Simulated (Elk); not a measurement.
# E(M) of CrSe2, part 2 of 2

How stiff is the moment of CrSe2, and are there other minima?

Elk 11.2.3 (patched build); PBE; all-electron APW+lo, Dirac cores, scalar-relativistic bands.

So far, magnetization (μB): step 2 (unconstrained state) 2.23; step 3 (moment fixed at 2.009 μB) 2.01.

## Step 4: Moment fixed at 1.507 μB

Input file elk.in:

```
tasks
  1

xctype
  20

rgkmax
  7.0

nempty
  12

swidth
  0.002

reducebf
  0.6

epsengy
  1e-05

maxscl
  120

lmaxi
  3

spinpol
  .true.

fsmtype
  1

momfix
  0.000000 0.000000 1.507000

taufsm
  0.005

sppath
  './'

avec
  6.66707811846 0.00000000000 0.00000000000
  -3.33353905923 5.77385901953 0.00000000000
  0.00000000000 0.00000000000 10.90943968080

atoms
  2
  'Cr.in'
  1
  0.0000000000 0.0000000000 0.0000000000   0.000000 0.000000 -0.000300
  'Se.in'
  2
  0.6666666700 0.3333333300 0.7528510100   0.000000 0.000000 0.000000
  0.3333333300 0.6666666700 0.2471489900   0.000000 0.000000 0.000000

ngridk
  6 6 6
```

On the command line:

```sh
> OMP_NUM_THREADS=4 elk
```

Numbers of over 12 decimals in the logs are rounded to 6 here.

The program printed:

```text
┌─────────────────────────┐
│ Elk code version 11.2.3 │
└─────────────────────────┘

All units are atomic (Hartree, Bohr, etc.)

┌──────────────────────────────────────────┐
│ Ground-state run resuming from STATE.OUT │
└──────────────────────────────────────────┘

Lattice vectors :
   6.667078118       0.000000000       0.000000000
  -3.333539059       5.773859020       0.000000000
   0.000000000       0.000000000       10.90943968

Species : 1 (Cr)
 muffin-tin radius :    2.324810923
[...]
total calculated charge     :    91.99909981
 total charge                :    92.00000000
 error                       :   0.9001897690E-03

Moments :
 interstitial                :  -0.3319540329E-02
 muffin-tins
  species : 1 (Cr)
   atom 1                    :    1.993821606
  species : 2 (Se)
   atom 1                    :  -0.2417703683
   atom 2                    :  -0.2417703683
 total in muffin-tins        :    1.510280870
 total moment                :    1.506961329

FSM global effective field   :   0.1602621871E-01

┌──────────────────────────────┐
│ Self-consistent loop stopped │
└──────────────────────────────┘

Wrote STATE.OUT

[key lines of the parts left out:]
total energy                :     -5911.3963587091
```

Run time: 8 min. Hardware: 4 threads of Arm Neoverse V2, shared host; peak memory 0.4 GiB; 30 min of CPU time.

Read from the output:

| Item | Value |
| --- | --- |
| magnetization | 1.507 μB |

It lies 247 meV a cell above the free run.

## Step 5: Moment fixed at 3.014 μB

Edit elk.in of step 4 so:

```diff
@@ -34,3 +34,3 @@
 momfix
-  0.000000 0.000000 1.507000
+  0.000000 0.000000 3.014000
```

On the command line:

```sh
> OMP_NUM_THREADS=4 elk
```

The program printed:

```text
┌─────────────────────────┐
│ Elk code version 11.2.3 │
└─────────────────────────┘

All units are atomic (Hartree, Bohr, etc.)

┌──────────────────────────────────────────┐
│ Ground-state run resuming from STATE.OUT │
└──────────────────────────────────────────┘

Lattice vectors :
   6.667078118       0.000000000       0.000000000
  -3.333539059       5.773859020       0.000000000
   0.000000000       0.000000000       10.90943968

Species : 1 (Cr)
 muffin-tin radius :    2.324810923
[...]
total calculated charge     :    91.99911545
 total charge                :    92.00000000
 error                       :   0.8845473521E-03

Moments :
 interstitial                :   0.2703152323
 muffin-tins
  species : 1 (Cr)
   atom 1                    :    2.712943101
  species : 2 (Se)
   atom 1                    :   0.1534339736E-01
   atom 2                    :   0.1534339736E-01
 total in muffin-tins        :    2.743629896
 total moment                :    3.013945128

FSM global effective field   :  -0.1796300617E-01

┌──────────────────────────────┐
│ Self-consistent loop stopped │
└──────────────────────────────┘

Wrote STATE.OUT

[key lines of the parts left out:]
total energy                :     -5911.3971371610
```

Elapsed: 2.7 min, on 4 threads; peak memory 0.37 GiB; 10 min of CPU time.

Read from the output:

* magnetization: 3.014 μB

It lies 226 meV a cell above the free run.

## Step 6: Moment fixed at 1.005 μB

Edit elk.in of step 5 so:

```diff
@@ -34,3 +34,3 @@
 momfix
-  0.000000 0.000000 3.014000
+  0.000000 0.000000 1.005000
```

On the command line:

```sh
> OMP_NUM_THREADS=4 elk
```

The program printed:

```text
Warning(gndstate): failed to reach self-consistency after 120 loops

--- INFO.OUT ---
┌─────────────────────────┐
│ Elk code version 11.2.3 │
└─────────────────────────┘

All units are atomic (Hartree, Bohr, etc.)

┌──────────────────────────────────────────┐
│ Ground-state run resuming from STATE.OUT │
└──────────────────────────────────────────┘

Lattice vectors :
   6.667078118       0.000000000       0.000000000
  -3.333539059       5.773859020       0.000000000
   0.000000000       0.000000000       10.90943968

Species : 1 (Cr)
[...]
total calculated charge     :    91.99908764
 total charge                :    92.00000000
[...]
Moments :
 interstitial                :  -0.2667373071E-01
 muffin-tins
  species : 1 (Cr)
   atom 1                    :    1.459893204
  species : 2 (Se)
   atom 1                    :  -0.1990393180
   atom 2                    :  -0.1990393180
 total in muffin-tins        :    1.061814568
 total moment                :    1.035140837

FSM global effective field   :   0.1313943960E-01

┌──────────────────────────────┐
│ Self-consistent loop stopped │
└──────────────────────────────┘

Wrote STATE.OUT

[key lines of the parts left out:]
total energy                :     -5911.3912010940
```

Elapsed: 9.7 min, on 4 threads; peak memory 0.42 GiB.

The run stopped without converging, so none of its numbers is a property of the system.

A smaller mixing step or another start is the usual next try.

After 120 loops the RMS change of the potential stands at 2e-04 Ha, and it does not fall steadily.

## Step 7: All moments

In all 7 moments were held (0, 0.502, 1.005, 1.507, 2.009, 2.512, 3.014 μB), each run going on from a saved state. The curve holds those that converged and the free run; sizes are given without sign.

Table of energy over the lowest by total spin moment:

| total spin moment (μB a cell) | energy over the lowest (meV a cell) |
| --- | --- |
| 1.507 | 247 |
| 2.009 | 36.0 |
| 2.232 | 0 |
| 2.512 | 42.3 |
| 3.014 | 226 |

Slope dE/dM read from the holding field against total spin moment:

| total spin moment (μB a cell) | slope dE/dM read from the holding field (meV/μB) |
| --- | --- |
| 1.507 | -436 |
| 2.009 | -327 |
| 2.512 | 240 |
| 3.014 | 489 |

## Step 8: Results

```json
{
  "moment of the free run": "2.23 μB a cell",
  "moment of the lowest point": "2.23 μB a cell"
}
```

**Reading.** The curve is lowest at 2.23 μB a cell and has risen by 226 meV at 3.01 μB. 3 of 7 held runs did not converge (1.005, 0.502, 0 μB), so the curve is unknown there and other minima can't be ruled out. The field's energy is not in the curve. With a GGA and lmaxo under 10 this build's totals carry angular errors that reach some ten meV an atom in oxides, so smaller differences are in doubt.

[Logs and program files are shortened in this print: banners, set-up blocks, solver, clock and traceback lines can be left out without a mark of their own.]

[Logs are printed without paths, hosts, clocks, repeated set-up lines and the standing remarks that a program may print on its own settings, such as how far it seeks lower states.]

[Hosts, paths, dates, database ids (printed as entryN), source tags and the programs' standing remarks are cut or masked in the printed files.]

[Where a cell is said to come from a database of computed structures, the database is the Materials Project.]
